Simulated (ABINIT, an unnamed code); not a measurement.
# BN (P6_3/mmc): elastic constants by linear response, part 3 of 4

How stiff is BN (P6_3/mmc), and how do its ions respond?

ABINIT 10.8.3; DFT LDA, scalar-relativistic, plane waves, PseudoDojo norm-conserving pseudopotentials.

So far, lowest optical zone-centre mode (cm⁻¹): step 7 (zone-centre analysis) 50.2. The relaxed cell has a = 2.489, c = 6.488 Å (conventional setting).

The database entry behind the starting cell differs from later determinations by our own check (about 0.3 % short, minor phase), so it need not match the best structure at ambient conditions.

## Step 8: Sum rules set otherwise (asr 0)

Without the rule the raw error of the acoustic modes shows.

Contents of anaddb.abi:

```
ddb_filepath "gamma_DDB"
output_file "anaddb.abo"
outdata_prefix "anaddb"
asr 0
chneut 0
enunit 2
eivec 1
nph1l 1
qph1l 0.0 0.0 0.0 1.0
dieflag 3
nph2l 3
qph2l 
    1.0 0.0 0.0 0.0
    0.0 0.0 1.0 0.0
    1.0 1.0 1.0 0.0
elaflag 3
instrflag 1
```

Contents of mrgddb.in:

```
gamma_DDB
merged
2
dfpt_gammao_DS2_DDB
gso_DDB
```

Run with:

```
mrgddb < mrgddb.in > mrgddb.log
OMP_NUM_THREADS=1 anaddb anaddb.abi > anaddb.log
```

anaddb.abo, the main output file:

```text
[banners, grids, parts of the stress and lines that vanish by symmetry left out]
-outvars_anaddb: echo values of input variables ----------------------

 Flags :
[...]
Dielectric Tensor and Effective Charges
[...]
Effective charge tensors after
[...]
Phonon wavevector (reduced coordinates) :  0.00000  0.00000  0.00000
 Phonon energies in Hartree :
[...]
Phonon energies in meV     :
- -1.145376E-02  9.215933E-02  9.215938E-02  6.231429E+00  6.231429E+00
-  1.403582E+01  9.379737E+01  1.013375E+02  1.718185E+02  1.718185E+02
-  1.718232E+02  1.718232E+02
 Phonon frequencies in cm-1    :
- -9.238080E-02  7.433152E-01  7.433155E-01  5.025986E+01  5.025986E+01
-  1.132065E+02  7.565268E+02  8.173423E+02  1.385809E+03  1.385809E+03
-  1.385848E+03  1.385848E+03
 Phonon frequencies in Thz     :
- -2.769507E-03  2.228403E-02  2.228404E-02  1.506753E+00  1.506753E+00
-  3.393846E+00  2.268010E+01  2.450331E+01  4.154552E+01  4.154552E+01
-  4.154666E+01  4.154666E+01
 Phonon energies in Kelvin  :
- -1.329154E-01  1.069465E+00  1.069465E+00  7.231273E+01  7.231273E+01
-  1.628789E+02  1.088473E+03  1.175973E+03  1.993870E+03  1.993870E+03
-  1.993925E+03  1.993925E+03
[...]
-  1  2.80350863E-06  3.32448073E-03  0.00000000E+00
-     0.00000000E+00  0.00000000E+00  0.00000000E+00
-  2  2.80350863E-06  3.32448073E-03  0.00000000E+00
-     0.00000000E+00  0.00000000E+00  0.00000000E+00
-  3  2.80350706E-06  3.32447886E-03  0.00000000E+00
-     0.00000000E+00  0.00000000E+00  0.00000000E+00
-  4  2.80350706E-06  3.32447886E-03  0.00000000E+00
-     0.00000000E+00  0.00000000E+00  0.00000000E+00
[...]
-  1  3.32448073E-03 -2.80350863E-06  0.00000000E+00
-     0.00000000E+00  0.00000000E+00  0.00000000E+00
-  2  3.32448073E-03 -2.80350863E-06  0.00000000E+00
-     0.00000000E+00  0.00000000E+00  0.00000000E+00
-  3  3.32447886E-03 -2.80350706E-06  0.00000000E+00
-     0.00000000E+00  0.00000000E+00  0.00000000E+00
-  4  3.32447886E-03 -2.80350706E-06  0.00000000E+00
-     0.00000000E+00  0.00000000E+00  0.00000000E+00
[...]
-  1  9.07133765E-07  3.32694803E-03  0.00000000E+00
-     0.00000000E+00  0.00000000E+00  0.00000000E+00
-  2 -9.07133766E-07 -3.32694803E-03  0.00000000E+00
-     0.00000000E+00  0.00000000E+00  0.00000000E+00
-  3 -9.05941432E-07 -3.32257511E-03  0.00000000E+00
-     0.00000000E+00  0.00000000E+00  0.00000000E+00
-  4  9.05941432E-07  3.32257511E-03  0.00000000E+00
-     0.00000000E+00  0.00000000E+00  0.00000000E+00
[...]
-  1  3.32694803E-03 -9.07133766E-07  0.00000000E+00
-     0.00000000E+00  0.00000000E+00  0.00000000E+00
-  2 -3.32694803E-03  9.07133765E-07  0.00000000E+00
-     0.00000000E+00  0.00000000E+00  0.00000000E+00
[...]
-     2         -0.000000    -0.000144     0.000000     0.000144
-     3         -0.000144     0.000000     0.000000     0.000144
-     4          0.000000    -0.000000    -0.000000     0.000000
-     5          0.000000    -0.000000    -0.000000     0.000000
[...]
-     9          0.000000     0.000000     0.000000     0.000000
-    10         -0.000000    -0.000000     0.000000     0.000000
[...]
-   2     Real    0.0000E+00  9.2075E-13  0.0000E+00  0.0000E+00  0.0000E+00  0.0000E+00  9.2075E-13
[...]
-   3     Real    9.2075E-13  0.0000E+00  0.0000E+00  0.0000E+00  0.0000E+00  0.0000E+00  9.2075E-13
[...]
-   4     Real    0.0000E+00  0.0000E+00  0.0000E+00  0.0000E+00  0.0000E+00  0.0000E+00  0.0000E+00
[...]
-   5     Real    0.0000E+00  0.0000E+00  0.0000E+00  0.0000E+00  0.0000E+00  0.0000E+00  0.0000E+00
[...]
-   9     Real    0.0000E+00  0.0000E+00  0.0000E+00  0.0000E+00  0.0000E+00  0.0000E+00  0.0000E+00
[...]
-  10     Real    0.0000E+00  0.0000E+00  0.0000E+00  0.0000E+00  0.0000E+00  0.0000E+00  0.0000E+00
[...]
-  11     Real    0.0000E+00  1.3082E-03  0.0000E+00  6.5792E-10  0.0000E+00  0.0000E+00  1.3082E-03
[...]
-  12     Real    1.3082E-03  0.0000E+00  0.0000E+00 -6.5792E-10  0.0000E+00  0.0000E+00  1.3082E-03
[...]
Phonon at Gamma, with non-analyticity in the
[...]
Phonon energies in Hartree :
[...]
Phonon energies in meV     :
[...]
-  1.718232E+02  2.005532E+02
 Phonon frequencies in cm-1    :
[...]
-  1.385848E+03  1.617571E+03
 Phonon frequencies in Thz     :
[...]
-  4.154666E+01  4.849355E+01
 Phonon energies in Kelvin  :
[...]
-  1.993925E+03  2.327323E+03
[...]
Phonon at Gamma, with non-analyticity in the
[...]
Phonon energies in Hartree :
[...]
Phonon energies in meV     :
[...]
-  1.718232E+02  1.718232E+02
 Phonon frequencies in cm-1    :
[...]
-  1.385848E+03  1.385848E+03
 Phonon frequencies in Thz     :
[...]
-  4.154666E+01  4.154666E+01
 Phonon energies in Kelvin  :
[...]
-  1.993925E+03  1.993925E+03
[...]
-  1  3.32694815E-03 -2.66860766E-07  0.00000000E+00
-     0.00000000E+00  0.00000000E+00  0.00000000E+00
-  2 -3.32694815E-03  2.66860766E-07  0.00000000E+00
-     0.00000000E+00  0.00000000E+00  0.00000000E+00
-  3 -3.32257522E-03  2.66510005E-07  0.00000000E+00
-     0.00000000E+00  0.00000000E+00  0.00000000E+00
-  4  3.32257522E-03 -2.66510005E-07  0.00000000E+00
-     0.00000000E+00  0.00000000E+00  0.00000000E+00
[...]
-  1  0.00000000E+00  3.78190332E-03  0.00000000E+00
-     0.00000000E+00  0.00000000E+00  0.00000000E+00
-  2  0.00000000E+00 -3.78190332E-03  0.00000000E+00
-     0.00000000E+00  0.00000000E+00  0.00000000E+00
[...]
Phonon at Gamma, with non-analyticity in the
[...]
Phonon energies in Hartree :
[...]
Phonon energies in meV     :
- -1.143589E-02  9.215936E-02  9.218322E-02  6.231429E+00  6.231429E+00
-  1.403582E+01  9.522541E+01  1.013375E+02  1.718185E+02  1.718185E+02
-  1.718232E+02  1.946888E+02
 Phonon frequencies in cm-1    :
- -9.223670E-02  7.433153E-01  7.435078E-01  5.025986E+01  5.025986E+01
-  1.132065E+02  7.680447E+02  8.173423E+02  1.385809E+03  1.385809E+03
-  1.385848E+03  1.570271E+03
 Phonon frequencies in Thz     :
- -2.765187E-03  2.228403E-02  2.228980E-02  1.506753E+00  1.506753E+00
-  3.393846E+00  2.302540E+01  2.450331E+01  4.154552E+01  4.154552E+01
-  4.154666E+01  4.707553E+01
 Phonon energies in Kelvin  :
- -1.327080E-01  1.069465E+00  1.069742E+00  7.231273E+01  7.231273E+01
-  1.628789E+02  1.105045E+03  1.175973E+03  1.993870E+03  1.993870E+03
-  1.993925E+03  2.259269E+03
[...]
-  3 -2.06525354E-03  2.06525354E-03  0.00000000E+00
-     0.00000000E+00  0.00000000E+00  0.00000000E+00
-  4 -2.06525354E-03  2.06525354E-03  0.00000000E+00
-     0.00000000E+00  0.00000000E+00  0.00000000E+00
[...]
Direction                     Dielectric constant
[...]
Elastic Tensor (clamped ion) (unit:10^2GP):
[...]
Elastic Tensor (relaxed ion) (unit:10^2GP):
[...]
0.0000000  -0.0000000   0.0000000  -0.0000000  18.1466583  -0.0000016
   0.0000000  -0.0000000   0.0000000   0.0000000  -0.0000016   0.2843789
-
```

Numbers from this step:

* lowest optical zone-centre mode: 50.26 cm⁻¹

Zone-centre frequencies as printed; negative means imaginary. Modes:

| mode | frequency (cm⁻¹) |
| --- | --- |
| 1 | -0.09 |
| 2 | 0.74 |
| 3 | 0.74 |
| 4 | 50.26 |
| 5 | 50.26 |
| 6 | 113.2 |
| 7 | 756.5 |
| 8 | 817.3 |
| 9 | 1386 |
| 10 | 1386 |
| 11 | 1386 |
| 12 | 1386 |

## Step 9: A second program

The same cell, potentials and cutoff go through another code, on another k mesh. Its k mesh is centred on Γ.

This step: DFT LDA, scalar-relativistic, plane waves, PseudoDojo norm-conserving pseudopotentials (unnamed code).

Contents of input.yaml:

```yaml
crystal:
  lattice:
    - [2.4891452804, 0.0, 0.0]
    - [-1.2445726402, 2.1556630465, 0.0]
    - [0.0, 0.0, 6.4880434129]
  atoms:
    - { symbol: B, position: [0.3333333333, 0.6666666667, 0.25] }
    - { symbol: B, position: [0.6666666667, 0.3333333333, 0.75] }
    - { symbol: "N", position: [0.3333333333, 0.6666666667, 0.75] }
    - { symbol: "N", position: [0.6666666667, 0.3333333333, 0.25] }
kpoints:
  mp_grid: { grid: [9, 9, 4] }
hamiltonian:
  xc: lda
  pseudopotentials: { kind: nc, accuracy: standard }
scf:
  occupations: { method: fixed }
output:
  eigenvalues: true
basis:
  ecutwfc: 1197.301
phonons:
  method: dfpt
  dielectric: true
  rigid_motions: translations
```

Run with:

```
dft run input.yaml --threads 4 --pin off --max-ram 16384MiB --backend cpu --events-out ev --progress --plain --runs-dir out
```

What it wrote:

```text
Engine: dft, x86_64-unknown-linux-gnu
Pseudopotentials: kind: nc
Pseudopotential: B, nc, valence charge 3, recommended cutoff 1034.032677 eV (normal), B.nc.paw (PseudoDojo's, or run here from an input of PseudoDojo's; its table is named by hamiltonian.pseudopotentials.accuracy)
Pseudopotential: N, nc, valence charge 5, recommended cutoff 1142.878222 eV (normal), N.nc.paw (PseudoDojo's, or run here from an input of PseudoDojo's; its table is named by hamiltonian.pseudopotentials.accuracy)
Functional definition: SPW92
  exchange = slater_x
  correlation = pw_c
Crystal: 4 atoms, lattice volume = 34.813 Å³
Basis set: ecut = 1197.301 eV, 3235 PW (Γ), exchange–correlation on 60×60×160 points (8 copies of the dense FFT grid, shifted against one another)
Bands: 12, of which v1, the nominal top of the filled ones, is band 8 counted from 1 (7 counted from 0)
Symmetry: 24 space group operations
k-points: 95 of 324 (irreducible under 2 space group operations, time reversal used)
Non-local potential: B, projectors of the file, l = 0: 2, l = 1: 2
Non-local potential: N, projectors of the file, l = 0: 2, l = 1: 2
Initial density: superposition of atomic densities (chi_scale 0.1, normalization cell, long waves kept (reshape's long-wave potential 0.01 eV rms))
Initial wavefunctions: pseudopotential atomic-orbital guess
Functional: x = slater, c = lda
SCF iter   1: F=—  HF=-733.523747 eV  |F-HF|=—  |Δ(HF+E_count)|=         —  Δρ=1.58e-1  dr2=8.24e0  ethr=3.10e-3  ⟨swp⟩=5.6  Hψ=6770  notcnv=0  defer=190
preconditioner: auto → none  [insulator: Δε(μ)=5.880 eV  Ē_g=17.214 eV  n_scr=4 (ndim 8)  ℏωp=25.2 eV  f_vac=0.000  ε∞_Penn≈3.1]
SCF iter   2: F=—  HF=-730.743596 eV  |F-HF|=—  |Δ(HF+E_count)|=    2.78e0  Δρ=6.92e-2  dr2=9.18e-1  ethr=3.10e-3  ⟨swp⟩=4.2  Hψ=3652  notcnv=0  defer=179
SCF iter   3: F=—  HF=-730.458999 eV  |F-HF|=—  |Δ(HF+E_count)|=   2.85e-1  Δρ=2.20e-2  dr2=9.83e-2  ethr=3.10e-3  ⟨swp⟩=3.3  Hψ=2658  notcnv=0  defer=187
SCF iter   4: F=—  HF=-730.430556 eV  |F-HF|=—  |Δ(HF+E_count)|=   2.84e-2  Δρ=8.02e-3  dr2=1.23e-2  ethr=6.14e-4  ⟨swp⟩=2.3  Hψ=1710  notcnv=0  defer=190
SCF iter   5: F=—  HF=-730.427297 eV  |F-HF|=—  |Δ(HF+E_count)|=   3.26e-3  Δρ=1.07e-3  dr2=2.19e-4  ethr=7.70e-5  ⟨swp⟩=3.4  Hψ=2147  notcnv=0  defer=190
SCF iter   6: F=—  HF=-730.427249 eV  |F-HF|=—  |Δ(HF+E_count)|=   4.83e-5  Δρ=1.21e-4  dr2=2.93e-6  ethr=1.37e-6  ⟨swp⟩=2.3  Hψ=1902  notcnv=0  defer=190
SCF iter   7: F=—  HF=-730.427249 eV  |F-HF|=—  |Δ(HF+E_count)|=   2.10e-7  Δρ=7.12e-6  dr2=6.54e-9  ethr=1.83e-8  ⟨swp⟩=2.3  Hψ=1866  notcnv=0  defer=180
SCF iter   8: F=—  HF=-730.427148 eV  |F-HF|=—  |Δ(HF+E_count)|=   1.01e-4  Δρ=8.64e-7  dr2=1.23e-10  ethr=4.09e-11  ⟨swp⟩=2.3  Hψ=1935  notcnv=0  defer=145
SCF iter   9: F=-730.427148 eV  HF=-730.427148 eV  |F-HF|=3.41e-13  |Δ(HF+E_count)|=  2.55e-11  Δρ=7.59e-8  dr2=7.24e-13  ethr=1.00e-12  ⟨swp⟩=11.4  Hψ=9044  notcnv=0
SCF 1 converged in 9 iterations: F = -730.427148 eV  dr2 = 7.24e-13
NSCF: frozen V_eff on 4 k-points
DFPT response loops at Γ: preconditioner auto → Resta (q_TF=auto, 2.397 Å⁻¹)  ε∞=3.8 (no band partly filled); β = 1.00, the filter's whole step (`scf.mixing.beta` (0.50) is not read by the response loops at its default; to damp them type it under 1.00, their step now; it binds the ground state too); Broyden in place of MSR1
── the response to a field inside a basis, on 10×10×4 k-points: an SCF that follows is theirs, and a resumed run solves both again ──
Bands: 9, of which v1, the nominal top of the filled ones, is band 8 counted from 1 (7 counted from 0)
k-points: 60 of 400 (irreducible under 8 space group operations)
Initial density: handed on by an earlier stage of this run
Initial wavefunctions: pseudopotential atomic-orbital guess (no wavefunctions were taken with the density)
Eigensolver: Dense (60 Hₖ)
SCF iter   1: F=—  HF=-730.424913 eV  |F-HF|=—  |Δ(HF+E_count)|=         —  Δρ=6.63e-5  dr2=1.81e-7  ethr=1.00e-1
preconditioner: auto → none  [insulator: Δε(μ)=4.222 eV  Ē_g=13.136 eV  n_scr=4 (ndim 8)  ℏωp=25.2 eV  f_vac=0.008  ε∞_Penn≈4.7]
SCF iter   2: F=-730.424913 eV  HF=-730.424913 eV  |F-HF|=7.28e-8  |Δ(HF+E_count)|=   2.13e-7  Δρ=3.32e-5  dr2=4.24e-8  ethr=1.13e-9
SCF 1 converged in 2 iterations: F = -730.424913 eV  dr2 = 4.24e-8
DFPT response loops at Γ: mixed as the last ones told, above
SCF converged after 9 iterations
Free energy (F): -730.427148 eV
Harris-Foulkes:  -730.427148 eV  (|F-HF|=3.41e-13)
Internal energy: -730.427148 eV  (E = F + TS)
E sigma→0 (E₀):  -730.427148 eV
Fermi energy:    4.798959 eV
--- Per-component energies (eV) ---
  E_band       = -36.861172
  E_kinetic    = 513.844785
  E_local      = -645.584570  (includes V_loc(G=0)·N_el)
  E_nonlocal   = -64.091504
  E_hartree    = 213.186764
  E_xc         = -234.930291
  E_vxc        = -267.403402  (∫ρ·V_xc dr)
  E_ewald      = -512.852331
  E_smearing   = -0.000000  (= −TS)
  E_closure    = 0.000000  (closes the sum)
  Σ components = -730.427148   (vs F -730.427148, Δ=0.00e0)
--- Band table (eV; the first three rows and the last of 95) ---
  k-point 0: bands = [... 4 lower, 3.4760, 3.4760, 3.5218, 3.5218, 9.9449, 15.1642, 16.4765, 16.4765]
  k-point 1: bands = [... 4 lower, 3.4827, 3.4827, 3.5150, 3.5150, 10.7117, 14.3292, 16.4980, 16.4980]
  k-point 2: bands = [... 4 lower, 3.4988, 3.4988, 3.4988, 3.4988, 12.4931, 12.4931, 16.5507, 16.5507]
  k-point 94: bands = [... 4 lower, -0.4637, -0.4637, 2.9000, 2.9000, 11.2202, 11.2202, 16.4576, 16.4576]
--- Phonons (Γ-DFPT): 4 representative perturbations + reference, on 95 of 324 k-points (Σ response iterations 14) ---
  k mesh reduced under 2 symmetry operations, with k and −k counted as one. Each operation leaves every solved perturbation unchanged. A smaller set is not considered because the run solves the response to a homogeneous field
  ASR residual: 3.959e-5 → 0.000e0 eV/Å²; symmetrization residual: 2.861e-6 eV/Å²
  ASR residual per site (eV/Å²): 7.88e-6 7.88e-6 3.96e-5 3.96e-5
  Γ frequencies (cm⁻¹): 0.00 0.00 0.00 50.25 50.25 113.21 756.55 817.36 1385.84 1385.84 1385.88 1385.88
  ε∞ (high-frequency dielectric tensor):
        4.844616     0.000000     0.000000
        0.000000     4.844616     0.000000
        0.000000     0.000000     2.842751
  ε⁰ (static dielectric tensor: ions relaxed, cell fixed):
        6.599843     0.000000     0.000000
        0.000000     6.599843     0.000000
        0.000000     0.000000     3.382617
  ε⁰ − ε∞ (ionic part):
        1.755227     0.000000     0.000000
        0.000000     1.755227     0.000000
        0.000000     0.000000     0.539866
  softest optical mode at Γ: 50.25 cm⁻¹; the repairs (sum rule, projections) moved no ω² at Γ by more than (1.28 cm⁻¹)²
  Born effective charges Z* (e; rows j = field, columns β = displacement):
    site 0:
         2.69742   -0.00000    0.00000
        -0.00000    2.69742    0.00000
         0.00000    0.00000    0.81665
    site 1:
         2.69742   -0.00000    0.00000
        -0.00000    2.69742    0.00000
         0.00000    0.00000    0.81665
    site 2:
        -2.69742    0.00000    0.00000
         0.00000   -2.69742    0.00000
         0.00000    0.00000   -0.81665
    site 3:
        -2.69742   -0.00000    0.00000
         0.00000   -2.69742    0.00000
         0.00000    0.00000   -0.81665
  Z* charge neutrality: 8.704e-4 e pre-enforcement
  solved inside a basis spanned on kpoints, on 10×10×4 k-points, its susceptibility summed on 18×18×6: ε∞ is read to err by 1.3e-2, Z* by 9.2e-3 e (field_mesh: kpoints solves on kpoints); Z* is corrected for what the basis lacks
  optical modes at Γ without the LO–TO term, one row a degenerate level:
      ω (cm⁻¹)  modes    IR ((D/Å)²/amu)
         50.25      2             0.0000
        113.21      1             0.0000
        756.55      1             5.0436
        817.36      1             0.0000
       1385.84      2             0.0000
       1385.88      2           110.0517
  optical modes at Γ + LO–TO along q̂ = [1.0000, 0.0000, 0.0000]:
      ω (cm⁻¹)  modes    IR ((D/Å)²/amu)
         50.25      2             0.0000
        113.21      1             0.0000
        756.55      1             5.0436
        817.36      1             0.0000
       1385.84      2             0.0000
       1385.88      1            55.0258
       1617.56      1            55.0258
  optical modes at Γ + LO–TO along q̂ = [0.0000, 1.0000, 0.0000]:
      ω (cm⁻¹)  modes    IR ((D/Å)²/amu)
         50.25      2             0.0000
        113.21      1             0.0000
        756.55      1             5.0436
        817.36      1             0.0000
       1385.84      2             0.0000
       1385.88      1            55.0258
       1617.56      1            55.0258
  optical modes at Γ + LO–TO along q̂ = [0.0000, 0.0000, 1.0000]:
      ω (cm⁻¹)  modes    IR ((D/Å)²/amu)
         50.25      2             0.0000
        113.21      1             0.0000
        817.36      1             0.0000
        825.26      1             5.0436
       1385.84      2             0.0000
       1385.88      2           110.0517
```

It took 24 s on 4 threads; peak memory 0.94 GiB; 89 s of CPU time.

This step gave:

* sum-rule residual before enforcement: 3.96e-5 eV/Å²
* miss of the charge sum rule: 8.70e-4 e
* estimated error of the dielectric tensor: 0.01254
* estimated error of the Born charges: 0.009178 e
* lowest optical zone-centre mode: 50.25 cm⁻¹
* mean high-frequency dielectric constant: 4.177
* largest Born charge in size (third of the trace): 2.071 e
* mean static dielectric constant: 5.527

Transverse modes. Lines of the infrared spectrum (strongest = 100):

| position (cm⁻¹) | lines merged | IR intensity ((D/Å)²/amu), degenerate modes summed, relative |
| --- | --- | --- |
| 50 | 1 | 0.0 |
| 113 | 1 | 0.0 |
| 756 | 1 | 4.6 |
| 817 | 1 | 0.0 |
| 1386 | 2 | 100 |

## Step 10: The two compared: ABINIT PseudoDojo and the unnamed code, PseudoDojo

Numbers from this step:

```
root-mean-square difference : 0.02 cm⁻¹
largest difference          : 0.03 cm⁻¹
```

Frequencies side by side, by row:

| q (reciprocal lattice) | mode | ABINIT PseudoDojo (cm⁻¹) | unnamed code, PseudoDojo (cm⁻¹) |
| --- | --- | --- | --- |
| 0 0 0 | 1 | 0 | 0 |
| 0 0 0 | 2 | 0 | 0 |
| 0 0 0 | 3 | 0 | 0 |
| 0 0 0 | 4 | 50.25 | 50.25 |
| 0 0 0 | 5 | 50.25 | 50.25 |
| 0 0 0 | 6 | 113.2 | 113.2 |
| 0 0 0 | 7 | 756.5 | 756.5 |
| 0 0 0 | 8 | 817.3 | 817.4 |
| 0 0 0 | 9 | 1386 | 1386 |
| 0 0 0 | 10 | 1386 | 1386 |
| 0 0 0 | 11 | 1386 | 1386 |
| 0 0 0 | 12 | 1386 | 1386 |

The two runs side by side. Further quantities:

| quantity | ABINIT PseudoDojo | unnamed code, PseudoDojo |
| --- | --- | --- |
| mean ε∞ | 4.176 | 4.177 |
| largest Born charge in size (e; the first before, the second after the charge sum rule) | 2.07 | 2.071 |

At the zone centre the largest difference (acoustic modes at Γ apart) is 0.002 % of the highest mode.

(Continued in part 4 of 4.)

[Host names and launcher messages were left out of these logs when they were recorded.]

[Logs are printed without paths, hosts, clocks, repeated set-up lines and the standing remarks that a program may print on its own settings, such as how far it seeks lower states.]

[Hosts, paths, dates, database ids (printed as entryN), source tags and the programs' standing remarks are cut or masked in the printed files.]
